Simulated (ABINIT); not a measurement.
# Quasiparticle gap of SbSI (Pna2_1) in ABINIT

Wanted: ground state, empty states, screening and self-energy for SbSI (Pna2_1).

Program: ABINIT 10.8.3. Level of theory: LDA and many-body steps on it, plane waves. Results are calculated unless marked as measured.

**What was measured.**

- Gap 2 eV: indirect gap from absorption edge; optical absorption (earlier work); 80 K; bulk crystal (crystal from earlier literature) (quoted in “Charge carrier coupling to the soft phonon mode in a ferroelectric semiconductor”, 2022, arxiv:2205.10960).

## 1. The structure

It takes space group Pna2_1 (No. 33, orthorhombic). The conventional cell has a = 9.151 Å, b = 10.703 Å, c = 4.143 Å, α = 90.00°, β = 90.00°, γ = 90.00°. Sb has 3 S at 2.49 to 2.78 Å and 2 I at 3.07 to 3.18 Å nearest. Nearest to S lie 3 Sb at 2.49 to 2.78 Å. Nearest to I lie 2 Sb at 3.07 to 3.18 Å. Farther neighbours and most contacts between anions are not listed.

Coordinates:

```cif
data_structure
_symmetry_space_group_name_H-M 'Pna2_1'
_symmetry_Int_Tables_number 33
_cell_length_a 9.1505
_cell_length_b 10.7029
_cell_length_c 4.1432
_cell_angle_alpha 90.000
_cell_angle_beta 90.000
_cell_angle_gamma 90.000
_cell_volume 405.78
loop_
_atom_site_label
_atom_site_type_symbol
_atom_site_symmetry_multiplicity
_atom_site_Wyckoff_symbol
_atom_site_fract_x
_atom_site_fract_y
_atom_site_fract_z
_atom_site_occupancy
Sb1 Sb 4 a 0.60438 0.37782 0.28102 1
S1 S 4 a 0.35002 0.45980 0.26733 1
I1 I 4 a 0.00985 0.68223 0.26096 1
```

The cell and positions are those that the Materials Project relaxed with its own functionals (PBE, PBE+U or r2SCAN), kept fixed. Spin-orbit coupling is left out unless a step names it.

## 2. Ground state

This step: ABINIT 10.8.3; DFT, LDA, plane waves, norm-conserving pseudopotentials.

The ground-state density comes first.

File run.abi:

```
acell 3*1.0 Angstrom
rprim 
  9.150549000000 0.000000000000 0.000000000000
  0.000000000000 10.702902000000 0.000000000000
  0.000000000000 0.000000000000 4.143220000000
ntypat 3
znucl 51 16 53
natom 12
typat 1 1 1 1 2 2 2 2 3 3 3 3
xred 
  0.604376000000 0.377816000000 0.281016000000
  0.395624000000 0.622184000000 0.781016000000
  0.895624000000 0.877816000000 0.781016000000
  0.104376000000 0.122184000000 0.281016000000
  0.350023000000 0.459803000000 0.267326000000
  0.649977000000 0.540197000000 0.767326000000
  0.149977000000 0.959803000000 0.767326000000
  0.850023000000 0.040197000000 0.267326000000
  0.009848000000 0.682230000000 0.260958000000
  0.990152000000 0.317770000000 0.760958000000
  0.490152000000 0.182230000000 0.760958000000
  0.509848000000 0.817770000000 0.260958000000
pp_dirpath "pseudos"
pseudos "Sb.upf, S.upf, I.upf"
ecut 40
ngkpt 2 2 4
nshiftk 1
shiftk 0 0 0
kptopt 1
chksymbreak 0
nband 102
occopt 1
tolvrs 1e-08
nstep 60
prtwf 0
optforces 0
optstress 0
indata_prefix "in"
outdata_prefix "out"
tmpdata_prefix "tmp"
```

Command:

```
$ OMP_NUM_THREADS=1 mpirun -n 8 abinit run.abi > log
```

Numbers of over 12 decimals in the logs are rounded to 6 here.

Log:

```text
.Version 10.8.3 of ABINIT. v10.8.2 released Aug 2026.

 Symmetries : space group Pn a 2_1 (# 33); Bravais oP (primitive ortho.)
================================================================================
 Values of the parameters that define the memory need of the present run
     intxc =       0    ionmov =       0      iscf =       7    lmnmax =       6
     lnmax =       6     mgfft =     120  mpssoang =       3    mqgrid =    5759
     natom =      12  nloc_mem =       1    nspden =       1   nspinor =       1
    nsppol =       1      nsym =       4    n1xccc =    2501    ntypat =       3
    occopt =       1   xclevel =       1
-    mband =         102        mffmem =           1         mkmem =           2
       mpw =       33114          nfft =      576000          nkpt =          12
================================================================================
  Rough estimation (10% accuracy) of disk space for files :
================================================================================

--------------------------------------------------------------------------------
------------- Echo of variables that govern the present computation ------------
--------------------------------------------------------------------------------
 -outvars: echo values of preprocessed input variables --------
            acell      1.8897261259E+00  1.8897261259E+00  1.8897261259E+00 Bohr

      chksymbreak           0
             ecut      4.00000000E+01 Hartree
-          fftalg         312

              ixc       -1012
              kpt      0.00000000E+00  0.00000000E+00  0.00000000E+00
                       5.00000000E-01  0.00000000E+00  0.00000000E+00
                       0.00000000E+00  5.00000000E-01  0.00000000E+00
                       5.00000000E-01  5.00000000E-01  0.00000000E+00
                       0.00000000E+00  0.00000000E+00  2.50000000E-01
                       5.00000000E-01  0.00000000E+00  2.50000000E-01
                       0.00000000E+00  5.00000000E-01  2.50000000E-01
                       5.00000000E-01  5.00000000E-01  2.50000000E-01
                       0.00000000E+00  0.00000000E+00  5.00000000E-01
                       5.00000000E-01  0.00000000E+00  5.00000000E-01
                       0.00000000E+00  5.00000000E-01  5.00000000E-01
[...]
kptrlatt        2    0    0      0    2    0      0    0    4
          kptrlen      3.13182043E+01
P           mkmem           2
            natom          12
            nband         102
            ngfft         100     120      48
             nkpt          12
            nstep          60
             nsym           4
           ntypat           3
              occ      2.000000  2.000000  2.000000  2.000000  2.000000  2.000000
                       2.000000  2.000000  2.000000  2.000000  2.000000  2.000000
                       2.000000  2.000000  2.000000  2.000000  2.000000  2.000000
                       2.000000  2.000000  2.000000  2.000000  2.000000  2.000000
                       2.000000  2.000000  2.000000  2.000000  2.000000  2.000000
                       2.000000  2.000000  2.000000  2.000000  2.000000  2.000000
                       2.000000  2.000000  2.000000  2.000000  2.000000  2.000000
                       2.000000  2.000000  2.000000  2.000000  2.000000  2.000000
                       2.000000  2.000000  2.000000  2.000000  2.000000  2.000000
   [... 6 further rows ...]
                       2.000000  2.000000  0.000000  0.000000  0.000000  0.000000
                       0.000000  0.000000  0.000000  0.000000  0.000000  0.000000
        optforces           0
        optstress           0
            prtwf           0
            rprim      9.1505490000E+00  0.0000000000E+00  0.0000000000E+00
[...]
spgroup          33

           tolvrs      1.00000000E-08

             xred      6.0437600000E-01  3.7781600000E-01  2.8101600000E-01
[...]
znucl       51.00000   16.00000   53.00000

================================================================================

 chkinp: Checking input parameters for consistency.

================================================================================
== DATASET  1 ==================================================================
-   mpi_nproc: 8, omp_nthreads: 1 (-1 if OMP is not activated)
-    --> not optimal distribution: autoparal keyword recommended in input file <--

--- !DatasetInfo
iteration_state: {dtset: 1, }
dimensions: {natom: 12, nkpt: 12, mband: 102, nsppol: 1, nspinor: 1, nspden: 1, mpw: 33114, }
cutoff_energies: {ecut:  40.0, pawecutdg:  -1.0, }
electrons: {nelect:   1.84000000E+02, charge:   0.00000000E+00, occopt:   1.00000000E+00, tsmear:   1.00000000E-02, }

 Real(R)+Recip(G) space primitive vectors, cartesian coordinates (Bohr,Bohr^-1):
 R(1)= 17.2920315  0.0000000  0.0000000  G(1)=  0.0578301  0.0000000  0.0000000
 R(2)=  0.0000000 20.2255535  0.0000000  G(2)=  0.0000000  0.0494424  0.0000000
 R(3)=  0.0000000  0.0000000  7.8295511  G(3)=  0.0000000  0.0000000  0.1277212
 Unit cell volume ucvol=  2.7383143E+03 bohr^3
 Angles (23,13,12)=  9.00000000E+01  9.00000000E+01  9.00000000E+01 degrees

 getcut: wavevector=  0.0000  0.0000  0.0000  ngfft= 100 120  48
[...]
ETOT  1  -1543.7362143671    -1.544E+03 8.023E-01 7.791E+02
 ETOT  2  -1551.3078401924    -7.572E+00 2.956E-02 7.941E+02
 ETOT  3  -1551.3641601072    -5.632E-02 7.250E-03 7.392E+01
 ETOT  4  -1551.3668438094    -2.684E-03 4.144E-03 2.846E+01
 ETOT  5  -1551.3694222093    -2.578E-03 2.135E-03 4.447E+00
 ETOT  6  -1551.3697582191    -3.360E-04 1.383E-03 1.384E-01
 ETOT  7  -1551.3697700330    -1.181E-05 7.531E-04 1.910E-03
 ETOT  8  -1551.3697702580    -2.250E-07 1.030E-03 4.317E-04
 ETOT  9  -1551.3697702956    -3.753E-08 5.858E-04 5.460E-05
 ETOT 10  -1551.3697702982    -2.663E-09 6.465E-04 2.074E-06
 ETOT 11  -1551.3697702983    -9.163E-11 5.658E-04 4.028E-07
 ETOT 12  -1551.3697702984    -4.297E-11 4.607E-04 2.940E-08
 ETOT 13  -1551.3697702984    -7.958E-11 4.102E-04 1.340E-09

 At SCF step   13       vres2   =  1.34E-09 < tolvrs=  1.00E-08 =>converged.

--- !ResultsGS
iteration_state: {dtset: 1, }
comment   : Summary of ground state results
lattice_vectors:
- [ 17.2920315,   0.0000000,   0.0000000, ]
- [  0.0000000,  20.2255535,   0.0000000, ]
- [  0.0000000,   0.0000000,   7.8295511, ]
lattice_lengths: [  17.29203,   20.22555,    7.82955, ]
lattice_angles: [ 90.000,  90.000,  90.000, ] # degrees, (23, 13, 12)
lattice_volume:   2.7383143E+03
convergence: {deltae: -7.958E-11, res2:  1.340E-09, residm:  4.102E-04, diffor:  0.000E+00, }
etotal    :  -1.55136977E+03
entropy   :   0.00000000E+00
fermie    :   9.09395635E-02
cartesian_stress_tensor: null
pressure_GPa: null
xred      :
- [  6.0438E-01,   3.7782E-01,   2.8102E-01, Sb]
- [  3.9562E-01,   6.2218E-01,   7.8102E-01, Sb]
- [  8.9562E-01,   8.7782E-01,   7.8102E-01, Sb]
- [  1.0438E-01,   1.2218E-01,   2.8102E-01, Sb]
- [  3.5002E-01,   4.5980E-01,   2.6733E-01,  S]
- [  6.4998E-01,   5.4020E-01,   7.6733E-01,  S]
- [  1.4998E-01,   9.5980E-01,   7.6733E-01,  S]
- [  8.5002E-01,   4.0197E-02,   2.6733E-01,  S]
- [  9.8480E-03,   6.8223E-01,   2.6096E-01,  I]
- [  9.9015E-01,   3.1777E-01,   7.6096E-01,  I]
- [  4.9015E-01,   1.8223E-01,   7.6096E-01,  I]
- [  5.0985E-01,   8.1777E-01,   2.6096E-01,  I]
cartesian_forces: null
force_length_stats: {min: null, max: null, mean: null, }

 Integrated electronic density in atomic spheres:
 ------------------------------------------------
 Atom  Sphere_radius  Integrated_density
[...]
================================================================================

 ----iterations are completed or convergence reached----

 Mean square residual over all n,k,spin=   10.468E-07; max=  41.016E-05
 reduced coordinates (array xred) for   12 atoms
[...]
0.850023000000      0.040197000000      0.267326000000
       0.009848000000      0.682230000000      0.260958000000
       0.990152000000      0.317770000000      0.760958000000
       0.490152000000      0.182230000000      0.760958000000
       0.509848000000      0.817770000000      0.260958000000
 rms dE/dt=  0.0000E+00; max dE/dt=  0.0000E+00; dE/dt below (all hartree)
    1       0.000000000000      0.000000000000      0.000000000000
    2       0.000000000000      0.000000000000      0.000000000000
    3       0.000000000000      0.000000000000      0.000000000000
    4       0.000000000000      0.000000000000      0.000000000000
    5       0.000000000000      0.000000000000      0.000000000000
    6       0.000000000000      0.000000000000      0.000000000000
    7       0.000000000000      0.000000000000      0.000000000000
    8       0.000000000000      0.000000000000      0.000000000000
    9       0.000000000000      0.000000000000      0.000000000000
   10       0.000000000000      0.000000000000      0.000000000000
[...]
cartesian coordinates (angstrom) at end:
[...]
8      7.778177     0.430225     1.107590
    9      0.090115     7.301841     1.081206
   10      9.060434     3.401061     3.152816
   11      4.485160     1.950390     3.152816
   12      4.665389     8.752512     1.081206
 length scales=  1.889726125908  1.889726125908  1.889726125908 bohr
              =  1.000000000000  1.000000000000  1.000000000000 angstroms
 prteigrs : about to open file out_EIG
 Fermi (or HOMO) energy (hartree) =   0.09094   Average Vxc (hartree)=  -0.33954
 Eigenvalues (hartree) for nkpt=  12  k points:
 kpt#   1, nband=102, wtk=  0.06250, kpt=  0.0000  0.0000  0.0000 (reduced coord)
  -5.18565   -5.18565   -5.18565   -5.18564   -3.46314   -3.46314   -3.46314   -3.46314
  -3.46278   -3.46278   -3.46278   -3.46278   -3.46062   -3.46062   -3.46062   -3.46062
  -1.51774   -1.51774   -1.51774   -1.51774   -1.51761   -1.51761   -1.51761   -1.51761
  -1.51503   -1.51503   -1.51503   -1.51503   -1.51377   -1.51377   -1.51377   -1.51377
  -1.51326   -1.51326   -1.51326   -1.51326   -0.96203   -0.96201   -0.96198   -0.96197
  -0.96195   -0.96191   -0.96190   -0.96189   -0.96065   -0.96063   -0.96041   -0.96039
  -0.96026   -0.96025   -0.96020   -0.96017   -0.96000   -0.96000   -0.95983   -0.95983
  -0.40073   -0.39691   -0.34343   -0.33895   -0.33376   -0.33104   -0.32966   -0.32949
  -0.22655   -0.21974   -0.16351   -0.15569   -0.04921   -0.04641   -0.02588   -0.02204
  -0.00730   -0.00636    0.00278    0.00909    0.03242    0.03716    0.03742    0.04863
   0.04988    0.05682    0.05815    0.05884    0.05948    0.06129    0.06656    0.07189
   0.07428    0.07504    0.08252    0.08884    0.16148    0.16239    0.17869    0.18226
   0.18640    0.18656    0.19129    0.19796    0.22078    0.23115
 prteigrs : prtvol=0 or 1, do not print more k-points.

--- !EnergyTerms
iteration_state     : {dtset: 1, }
comment             : Components of total free energy in Hartree
kinetic             :  6.00333112579067E+02
hartree             :  5.67025347083015E+02
xc                  : -2.70924844375398E+02
Ewald energy        : -6.89872279033095E+02
psp_core            :  2.04475664146660E+01
local_psp           : -1.61230095773125E+03
non_local_psp       : -1.66077715235447E+02
total_energy        : -1.55136977029844E+03
total_energy_eV     : -4.22149220299297E+04
band_energy         : -2.29547582749056E+02

== END DATASET(S) ==============================================================
================================================================================

 -outvars: echo values of variables after computation  --------
           etotal     -1.5513697703E+03
            nband         102
             nkpt          12
          spgroup          33
 [... the other variables as echoed above ...]

 Calculation completed.
```

Run time: 16 min. Hardware: 8 MPI ranks of Arm Neoverse N1, shared host; peak memory 2.1 GiB; 2.1 h of CPU time.

This step gave:

```
total energy               : -42214.9220 eV
gap                        : 1.625 eV
k of the valence top       : 0.5, 0, 0
k of the conduction bottom : 0.5, 0.5, 0
least direct gap           : 1.670 eV
```

The gap is indirect, with the least direct gap 0.04 eV higher.

(Continued in part 2 of 2.)

[Paths, hosts, dates, memory and timing lines, banners, echoed tables and standing remarks are left out of the program output.]

[Logs are printed without paths, hosts, clocks, repeated set-up lines and the standing remarks that a program may print on its own settings, such as how far it seeks lower states.]

[Runs of the session that timed out or met a known fault of the program may be left out.]

[Hosts, paths, dates, database ids (printed as entryN), source tags and the programs' standing remarks are cut or masked in the printed files.]

[G0W0 gaps are taken among the corrected bands and points alone; a level outside them can change the order at an edge.]

[Where the unnamed code stands beside ABINIT at settings called matched, ABINIT's density can come from a denser mesh and the files from another edition; pairs whose starting gaps differed by over 0.03 eV were left out, so agreement reads better than it is.]
